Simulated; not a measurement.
# SiC (F-43m): Mo_Si, q = 0, part 2 of 2

Aim: the structure, spin and electronic states of Mo_Si in SiC (F-43m) with charge 0. The model is a cell of 64 host atoms with 1 Si taken out and 1 Mo put in.

Plane-wave PAW DFT, HSE06; relaxation and single points of a defect supercell.

So far: Set-up; Relaxation, HSE06.

In doubt: the hybrid run may have settled on a false gap or state (step 3), so the values of those runs are not to be relied on; a hybrid run on one k-point (step 3), which bears on gaps, levels and energies.

### 3. Single point

Level of this step: plane-wave PAW DFT, HSE06; single point of a neutral defect supercell on the structure relaxed with HSE06.

This run also reports how far each state near the gap is spread, and the spin density at the nuclei.

q0_M2.point/input.yaml reads:

```yaml
crystal:
  checkpoint: "../q0_M2.relax_smeared.run"
  host: checkpoint
basis:
  ecutwfc: 420
  xc_grid: 2
hamiltonian:
  xc: hse06
kpoints:
  mp_grid: { grid: [1, 1, 1] }
magnetization:
  spin_polarized: true
  initial_magnetization: 2
  spin_locking: { lock_magnetization: hard }
scf:
  occupations: { method: fermi_dirac, width: 0.01 }
  max_iter: 100
output:
  forces: true
  eigenvalues: true
  charged_corrections:
    epsilon: 7.01
    static_epsilon: 10.34
    defect_position: [0.5, 0.5, 0.5]
  eigenstates: { localisation: true }
  populations: true
  efg: {}
  write_density: true
  write_potential: true
  volumetric_format: npy
checkpoint:
  read: "../q0_M2.relax_smeared.run"
  write: "../q0_M2.point.run"
  compress: false
  write_wavefunctions: false
  write_every: 100000
```

Run with:

```bash
> dft run input.yaml --threads 4 --pin off --max-ram 11304MiB --backend cpu --events-out ev --progress --plain --runs-dir out
```

Numbers of over 12 decimals in the logs are rounded to 6 here.

The log of the run:

```text
[...]
Warning: the atoms were moved onto the symmetric positions of the space group found under crystal.symmetry.tolerance 1.0e-5 (fractional; [...]
Warning: checkpoint.read: the run can stay near the saved state's solution: 56 site(s) moved relative to the saved geometry (max |Δs| = 4.315e-6 fractional); [...]
crystal.checkpoint: the structure is that of <dir>, a `relax` run, at its step 7: its result, under hse06 at a charge of 0 e; 64 atoms read, 1 with a starting moment; crystal.structure_sha256 for this input is
[...]
Mo: output.efg is read without spin–orbit coupling, which moves field gradients at and beside such atoms by some per cent and up to a factor of two; PAW files take it under magnetization.noncollinear and magnetization.spin_orbit
[...]
Crystal: 64 atoms, lattice volume = 661.620 Å³
Basis set: ecut = 420 eV, 13037 PW (Γ), exchange–correlation on 120×120×120 points (8 copies of the dense FFT grid, shifted against one another)
Bands: 198, of which v1, the nominal top of the filled ones, is band 133 counted from 1 (132 counted from 0)
Symmetry: 2 space group operations
[...]
k-points: 1
[...]
SCF iter  10: F=-32701.963275 eV  HF=-32701.963275 eV  |F-HF|=1.17e-7  |Δ(HF+E_count)|=   1.16e-7  Δρ=6.72e-6 (↑6.25e-6 ↓6.72e-6)  dr2=1.56e-7  dr2_m=2.38e-7  M=2.000 μB ∫|m|=2.216 μB  ethr=8.83e-10  ⟨swp⟩=3.0  Hψ=753  notcnv=0
SCF 1 stopped early in 10 iterations: F = -32701.963275 eV  dr2 = 1.56e-7
[...]
Frozen-core exchange: fock
SCF iter   1: F=—  HF=-32724.175510 eV  |F-HF|=—  |Δ(HF+E_count)|=         —  Δρ=3.21e-3 (↑3.00e-3 ↓3.21e-3)  dr2=1.73e-1  dr2_m=3.49e-3  M=2.000 μB ∫|m|=2.269 μB  β_m=0.30  ethr=5.85e-10  ⟨swp⟩=17.5  Hψ=3515  notcnv=0
[...]
SCF iter   7: F=-32724.204944 eV  HF=-32724.204945 eV  |F-HF|=1.47e-7  |Δ(HF+E_count)|=   9.39e-6  Δρ=3.80e-5 (↑3.80e-5 ↓3.27e-5)  dr2=5.17e-6  dr2_m=6.67e-6  M=2.000 μB ∫|m|=2.301 μB  ethr=5.85e-10  ⟨swp⟩=4.0  Hψ=1106  notcnv=0
SCF 2 stopped early in 7 iterations: F = -32724.204944 eV  dr2 = 5.17e-6
[...]
hybrid outer 1: dexx = +1.068e-1 eV, tail = 5.89e-5 eV
SCF iter   1: F=—  HF=-32724.204022 eV  |F-HF|=—  |Δ(HF+E_count)|=         —  Δρ=2.48e-5 (↑2.48e-5 ↓1.39e-5)  dr2=8.96e-6  dr2_m=1.01e-6  M=2.000 μB ∫|m|=2.302 μB  β_m=0.30  ethr=1.11e-7  ⟨swp⟩=6.5  Hψ=885  notcnv=0
[...]
SCF iter   9: F=-32724.204024 eV  HF=-32724.204024 eV  |F-HF|=1.09e-9  |Δ(HF+E_count)|=  4.66e-10  Δρ=1.87e-7 (↑1.54e-7 ↓1.87e-7)  dr2=1.27e-9  dr2_m=1.92e-11  M=2.000 μB ∫|m|=2.304 μB  ethr=4.02e-12 (applied; sched 1.00e-12)  ⟨swp⟩=2.0  Hψ=662  notcnv=0
SCF 3 converged in 9 iterations: F = -32724.204024 eV  dr2 = 1.27e-9
[...]
Magnetization: 2.0000 μB (134.0000 up, 132.0000 down)
Absolute magnetization: 2.3080 μB (∫|ρ↑−ρ↓|, with the PAW one-centre terms)
[...]
Per-site moments (μB) at R_I (Å): [(-8.658153659332754e-6, 0.776790), (0.000182015, 0.776903), (0.000181632, 0.776882), [... 61 left out ...]
Free energy (F): -32724.204024 eV
[...]
Internal energy: -32724.204024 eV  (E = F + TS)
E sigma→0 (E₀):  -32724.204024 eV
Fermi energy:    10.730273 (↑ 10.730390, ↓ 10.234873) eV
[...]
--- Forces (eV/Å), atoms counted from 1 ---
  atom   1  Si     0.00007004    -0.00008294     0.00008294
  atom   2  Si    -0.00016639    -0.00049975     0.00049975
  [... 5 atoms left out ...]
  atom   8  C      0.00143808    -0.00034988     0.00034988
  [... 22 atoms left out ...]
  atom  31  C      0.00102438    -0.00005251     0.00005251
  [... 2 atoms left out ...]
  atom  34  Si     0.00046754     0.00073962    -0.00073962
  [... 9 atoms left out ...]
  atom  44  Si    -0.00027270     0.00043760    -0.00066721
  [... 1 atom left out ...]
  atom  46  C     -0.00149043     0.00086087     0.00049260
  [... 3 atoms left out ...]
  atom  50  Si    -0.00107063    -0.00004042     0.00028228
  atom  51  Si    -0.00027270     0.00066721    -0.00043760
  [... 1 atom left out ...]
  atom  53  C     -0.00149043    -0.00049260    -0.00086087
  [... 3 atoms left out ...]
  atom  57  Mo     0.00078448    -0.00037494     0.00037494
  [... 2 atoms left out ...]
  atom  60  Si     0.00014964    -0.00024236     0.00090604
  [... 4 atoms left out ...]
  max |Σ_I F_I| component: 1.87e-5 eV/Å
--- PAW observables at the nuclei: V_zz in 10²¹ V/m², potentials from the cell's mean, atoms counted from 1 ---
  [... 14 lines on atoms farther from the defect left out ...]
  atom   8  C  V_zz =    -0.070008   η = 0.0055   by run symmetry: allowed
            electrostatic potential = -418.879744 V   contact ρ = 865.279517 e/Å³   contact ρ_s (e/Å³): all electrons -0.166581, valence -0.182442
  [... 44 lines on atoms farther from the defect left out ...]
  atom  31  C  V_zz =    -0.070468   η = 0.0036   by run symmetry: allowed
[...]
atom  34  Si V_zz =    -0.803802   η = 0.3566   by run symmetry: allowed
[...]
atom  44  Si V_zz =    -0.803296   η = 0.3597   by run symmetry: allowed
[...]
atom  46  C  V_zz =    -0.069446   η = 0.0046   by run symmetry: allowed
[...]
atom  50  Si V_zz =    -0.802952   η = 0.3560   by run symmetry: allowed
[...]
atom  51  Si V_zz =    -0.803296   η = 0.3597   by run symmetry: allowed
[...]
atom  53  C  V_zz =    -0.069446   η = 0.0046   by run symmetry: allowed
[...]
atom  57  Mo V_zz =    -0.010232   η = 0.3861   by run symmetry: allowed
[...]
atom  60  Si V_zz =    -0.802973   η = 0.3597   by run symmetry: allowed
[...]
--- Band table (eV) ---
[...]
--- Löwdin populations: 64 sites ---
  site symbol       q [e]    m [muB]
     0     Si      2.8960     0.0001
     1     Si      2.8960     0.0002
  [... 5 atoms left out ...]
     7      C      4.9276    -0.0367
  [... 22 atoms left out ...]
    30      C      4.9276    -0.0367
  [... 2 atoms left out ...]
    33     Si      2.9175     0.0212
  [... 9 atoms left out ...]
    43     Si      2.9174     0.0212
  [... 1 atom left out ...]
    45      C      4.9276    -0.0367
  [... 3 atoms left out ...]
    49     Si      2.9175     0.0212
    50     Si      2.9174     0.0212
  [... 1 atom left out ...]
    52      C      4.9276    -0.0367
  [... 3 atoms left out ...]
    56     Mo     13.1651     1.8375
  [... 2 atoms left out ...]
    59     Si      2.9175     0.0212
  [... 4 atoms left out ...]
  spilling = 0.009664 (of n_electrons = 266.000000)
```

The job ended after 2.7 min (4 threads of Arm Neoverse V2, shared host; peak memory 2.1 GiB).

States next to the filling edge at the first k-point, on the run's own zero (eigenstates.tsv). The participation number counts the atoms that a state is spread over, of 64; bands count from 0.

| spin | band | energy (eV) | occupation | participation | largest share on | share |
| --- | --- | --- | --- | --- | --- | --- |
| down | 126 | 8.092 | 1.00 | 16.0 | Mo57 | 0.13 |
| down | 127 | 8.092 | 1.00 | 14.8 | C8 | 0.19 |
| down | 128 | 8.092 | 1.00 | 16.7 | C31 | 0.16 |
| down | 129 | 9.052 | 1.00 | 46.1 | C40 | 0.04 |
| down | 130 | 9.052 | 1.00 | 45.8 | C15 | 0.03 |
| down | 131 | 9.052 | 1.00 | 45.9 | C37 | 0.03 |
| down | 132 | 11.417 | 0.00 | 57.9 | Mo57 | 0.03 |
| down | 133 | 11.418 | 0.00 | 57.8 | Mo57 | 0.03 |
| down | 134 | 11.418 | 0.00 | 57.8 | Mo57 | 0.03 |
| down | 135 | 13.003 | 0.00 | 3.6 | Mo57 | 0.52 |
| down | 136 | 13.003 | 0.00 | 3.6 | Mo57 | 0.52 |
| up | 128 | 8.001 | 1.00 | 40.8 | C32 | 0.05 |
| up | 129 | 9.041 | 1.00 | 45.9 | C40 | 0.04 |
| up | 130 | 9.041 | 1.00 | 45.4 | C15 | 0.04 |
| up | 131 | 9.041 | 1.00 | 45.4 | C37 | 0.03 |
| up | 132 | 10.085 | 1.00 | 3.3 | Mo57 | 0.54 |
| up | 133 | 10.085 | 1.00 | 3.3 | Mo57 | 0.54 |
| up | 134 | 11.380 | 0.00 | 56.6 | Mo57 | 0.04 |
| up | 135 | 11.380 | 0.00 | 56.1 | Mo57 | 0.04 |
| up | 136 | 11.380 | 0.00 | 56.1 | Mo57 | 0.04 |
| up | 137 | 13.591 | 0.00 | 9.6 | Mo57 | 0.30 |
| up | 138 | 13.591 | 0.00 | 9.5 | Mo57 | 0.30 |

Under HSE06 at the zone centre alone, the highest filled state is spin up, spread over 3 of 64 atoms, and the lowest empty one, 1.29 eV above it, is spin up, spread over 57 of 64 atoms.

Löwdin populations of the atoms near the centre, and their excess over far atoms of the same element, which can also hold differences between inequivalent host sites (the log counts sites from 0):

| atom | distance from the centre (Å) | electrons | excess |
| --- | --- | --- | --- |
| Mo57 | 0.00 | 13.165 | - |
| C53 | 2.03 | 4.928 | -0.089 |
| C46 | 2.03 | 4.928 | -0.089 |
| C8 | 2.03 | 4.928 | -0.089 |
| C31 | 2.03 | 4.928 | -0.089 |
| Si51 | 3.11 | 2.917 | 0.021 |
| Si44 | 3.11 | 2.917 | 0.021 |
| Si34 | 3.11 | 2.917 | 0.021 |

The largest moments in the atoms' spheres: Mo57 1.00, C31 -0.02, C8 -0.02, C46 -0.02, C53 -0.02, Si50 0.01 μB.

Isotropic hyperfine couplings from the contact spin densities (Fermi contact term with core polarisation, no dipolar part), the largest:

| atom | isotope | distance from the centre (Å) | contact spin density (e/Å³) | A (MHz) |
| --- | --- | --- | --- | --- |
| Mo57 | 95Mo | 0.00 | -3.00 | 65.0 |
| Si42 | 29Si | 3.11 | 0.415 | -27.4 |
| Si50 | 29Si | 3.11 | 0.415 | -27.4 |
| Si59 | 29Si | 3.11 | 0.415 | -27.3 |
| Si60 | 29Si | 3.11 | 0.415 | -27.3 |
| Si12 | 29Si | 3.11 | 0.415 | -27.3 |
| Si19 | 29Si | 3.11 | 0.415 | -27.3 |
| Si34 | 29Si | 3.11 | 0.415 | -27.3 |
| Si58 | 29Si | 3.11 | 0.415 | -27.3 |
| Si44 | 29Si | 3.11 | 0.415 | -27.3 |

Spin density in the ac plane at fractional y = 0.500, through the centre, with atoms of Si and Mo within 0.45 Å of it.

Ten even steps from '_' (0.00 e/Å³) to '@' (0.68 e/Å³), each cell a mean:
```
________________________________________________
________________________________________________
________________________________________________
________________________________________________
________________________________________________
________________________________________________
________________________________________________
________________________________________________
______________________::::..____________________
____________________..++%%--____________________
__________________::--**%%==--..________________
________________..==@@**++%%%%::________________
________________..--**++****++::________________
__________________..::**@@--..__________________
____________________..--==::____________________
______________________....______________________
________________________________________________
________________________________________________
________________________________________________
________________________________________________
________________________________________________
________________________________________________
________________________________________________
________________________________________________
```
Columns run along a (8.7 Å), rows up along c (8.7 Å). Atoms in or near the plane, at fractional coordinates: Si at (0.00, 0.00), Si at (0.25, 0.25), Si at (0.00, 0.50), Si at (0.25, 0.75), Si at (0.50, 0.00), Si at (0.75, 0.25), Mo at (0.50, 0.50), Si at (0.75, 0.75).

Electrostatic potential energy in the ac plane at fractional y = 0.500, through the centre, with atoms of Si and Mo within 0.45 Å of it. With pseudopotentials it is smooth inside the atoms' cores, unlike the true potential.

Values in eV, 13 rows by 16 columns, each cell a mean:
```
-36  -7  10  13  13  12   2 -28 -36  -7  10  13  13  12   2 -28
  5   9  10   5   4   9  10   7   5   9  10   6   3   8  10   7
 13  12   0 -33 -39  -8  10  13  13  12   2 -30 -40 -10  10  13
 13  11  -1 -37 -43 -10  10  13  13  12   1 -35 -44 -13   9  13
  9  10   9   2  -1   7  10   7   6   9   9   2  -1   7  10   9
-27  -3  10  13  13  11  -1 -32 -39 -12   9  12  13  12   4 -20
-50 -15   9  13  13  11 -11 -51 -55 -27   7  13  13  12  -2 -42
-12   3  11  11  11  11   4 -17 -23  -3  10  11  11  11   7  -7
 11  11   7  -9 -13   3  11  11  10  11   7  -7 -13   2  11  12
 13  11  -3 -43 -49 -14  10  13  13  12  -1 -41 -50 -17   9  13
 12  11   4 -20 -25  -1  11  12  12  12   5 -18 -26  -3  10  12
 -4   6  10   9   9  11   9   0  -4   6  10  10   9  10   9   0
-46 -13  10  13  13  12  -1 -38 -46 -13  10  13  13  12  -1 -38
```
Columns run along a (8.7 Å; values clipped at the 3rd and 97th percentile), rows up along c (8.7 Å). Atoms in or near the plane, at fractional coordinates: Si at (0.00, 0.00), Si at (0.25, 0.25), Si at (0.00, 0.50), Si at (0.25, 0.75), Si at (0.50, 0.00), Si at (0.75, 0.25), Mo at (0.50, 0.50), Si at (0.75, 0.75).

Valence density in the ac plane at fractional y = 0.500, through the centre, with atoms of Si and Mo within 0.45 Å of it. It is the smooth field of the valence electrons, not physical close to the nuclei.

Ten steps, logarithmic in the rise over the least value, from '0' (0.1 e/Å³) to '9' (6.5 e/Å³), each cell a mean:
```
133210012332133210012332
344321122343344321122343
333333233333333333233333
223343333322223343334322
012343233311012343233321
002331023210002331023210
012332133210012332133310
122343333321122333344321
233333333333333333333333
333322223356764322223343
233321012479986321012343
023210002589997310002331
133210012589996310012332
344321112468875321122343
333332233344543332233333
223343333322223333333322
012343233211012333233321
002331023210002331023210
012332133210012332133310
122343344321122343344321
233333333332233333333332
333322223343333322223343
233321012343233321012343
023210002331023210002331
```
Columns run along a (8.7 Å), rows up along c (8.7 Å). Atoms in or near the plane, at fractional coordinates: Si at (0.00, 0.00), Si at (0.25, 0.25), Si at (0.00, 0.50), Si at (0.25, 0.75), Si at (0.50, 0.00), Si at (0.75, 0.25), Mo at (0.50, 0.50), Si at (0.75, 0.75).

From the caveats of place-levels on the HSE06 run of this state at the zone centre alone, each cut to its opening words:

- charge 0 (2 μB): its only k-point is the zone centre, where a defect's energies can be off by tenths of an eV or more
- charge 0 (2 μB): flagged: stability check not made

### 4. What came out

```yaml
charge: 0
total_moment: 2.00 μB, locked in the input
energy_gained_in_the_first_finished_relaxation_of_this_state_as_set_up: 3.22 eV, from the randomly displaced start
largest_displacement_from_the_ideal_sites: 0.14 Å
neighbours_of_mo57: C 2.03, C 2.03, C 2.03, C 2.03, Si 3.11, Si 3.11, Si 3.11, Si 3.11, Si 3.11, Si 3.11, Si 3.11, Si 3.11, Si 3.11, Si 3.11 Å
move_of_mo57_off_its_site: 0.00 Å
highest_filled_state_at_the_first_k_point: spin up, spread over 3 of 64 atoms
lowest_empty_state_at_the_first_k_point: 1.29 eV above it, spin up, spread over 57 of 64 atoms
largest_contact_hyperfine_coupling: 65 MHz (95Mo, Mo57)
```

**Reading.** At charge 0 the cell relaxes by 3.22 eV from its start (a figure that depends in part on that start) in its first finished relaxation; after the last one (HSE06) atoms stand up to 0.14 Å from the ideal sites; at the first k-point the highest filled state is spread over 3 of 64 atoms and the lowest empty one lies 1.29 eV above it. place-levels (HSE06) holds charge 0 at 2 μB. The energy fell by 3.218 eV from the randomly displaced start; against the sites as typed, C31 ends farthest off, by 0.14 Å, once the mean shift is taken out. What this leaves open: sampling at the zone centre alone can move energies of charged and open-shell states by tenths of an eV or more in cells of this size; the images are only 8.7 Å apart.

[Logs are printed without paths, hosts, clocks, repeated set-up lines and the standing remarks that a program may print on its own settings, such as how far it seeks lower states.]

[Hosts, paths, dates, database ids (printed as entryN), source tags and the programs' standing remarks are cut or masked in the printed files.]

[A defect's name tells the site on which it was built; relaxed atoms can leave that site.]

[For some hosts the program warned that the k-mesh of the response run may be too coarse for force constants and the static dielectric constant; such warnings are not shown here.]
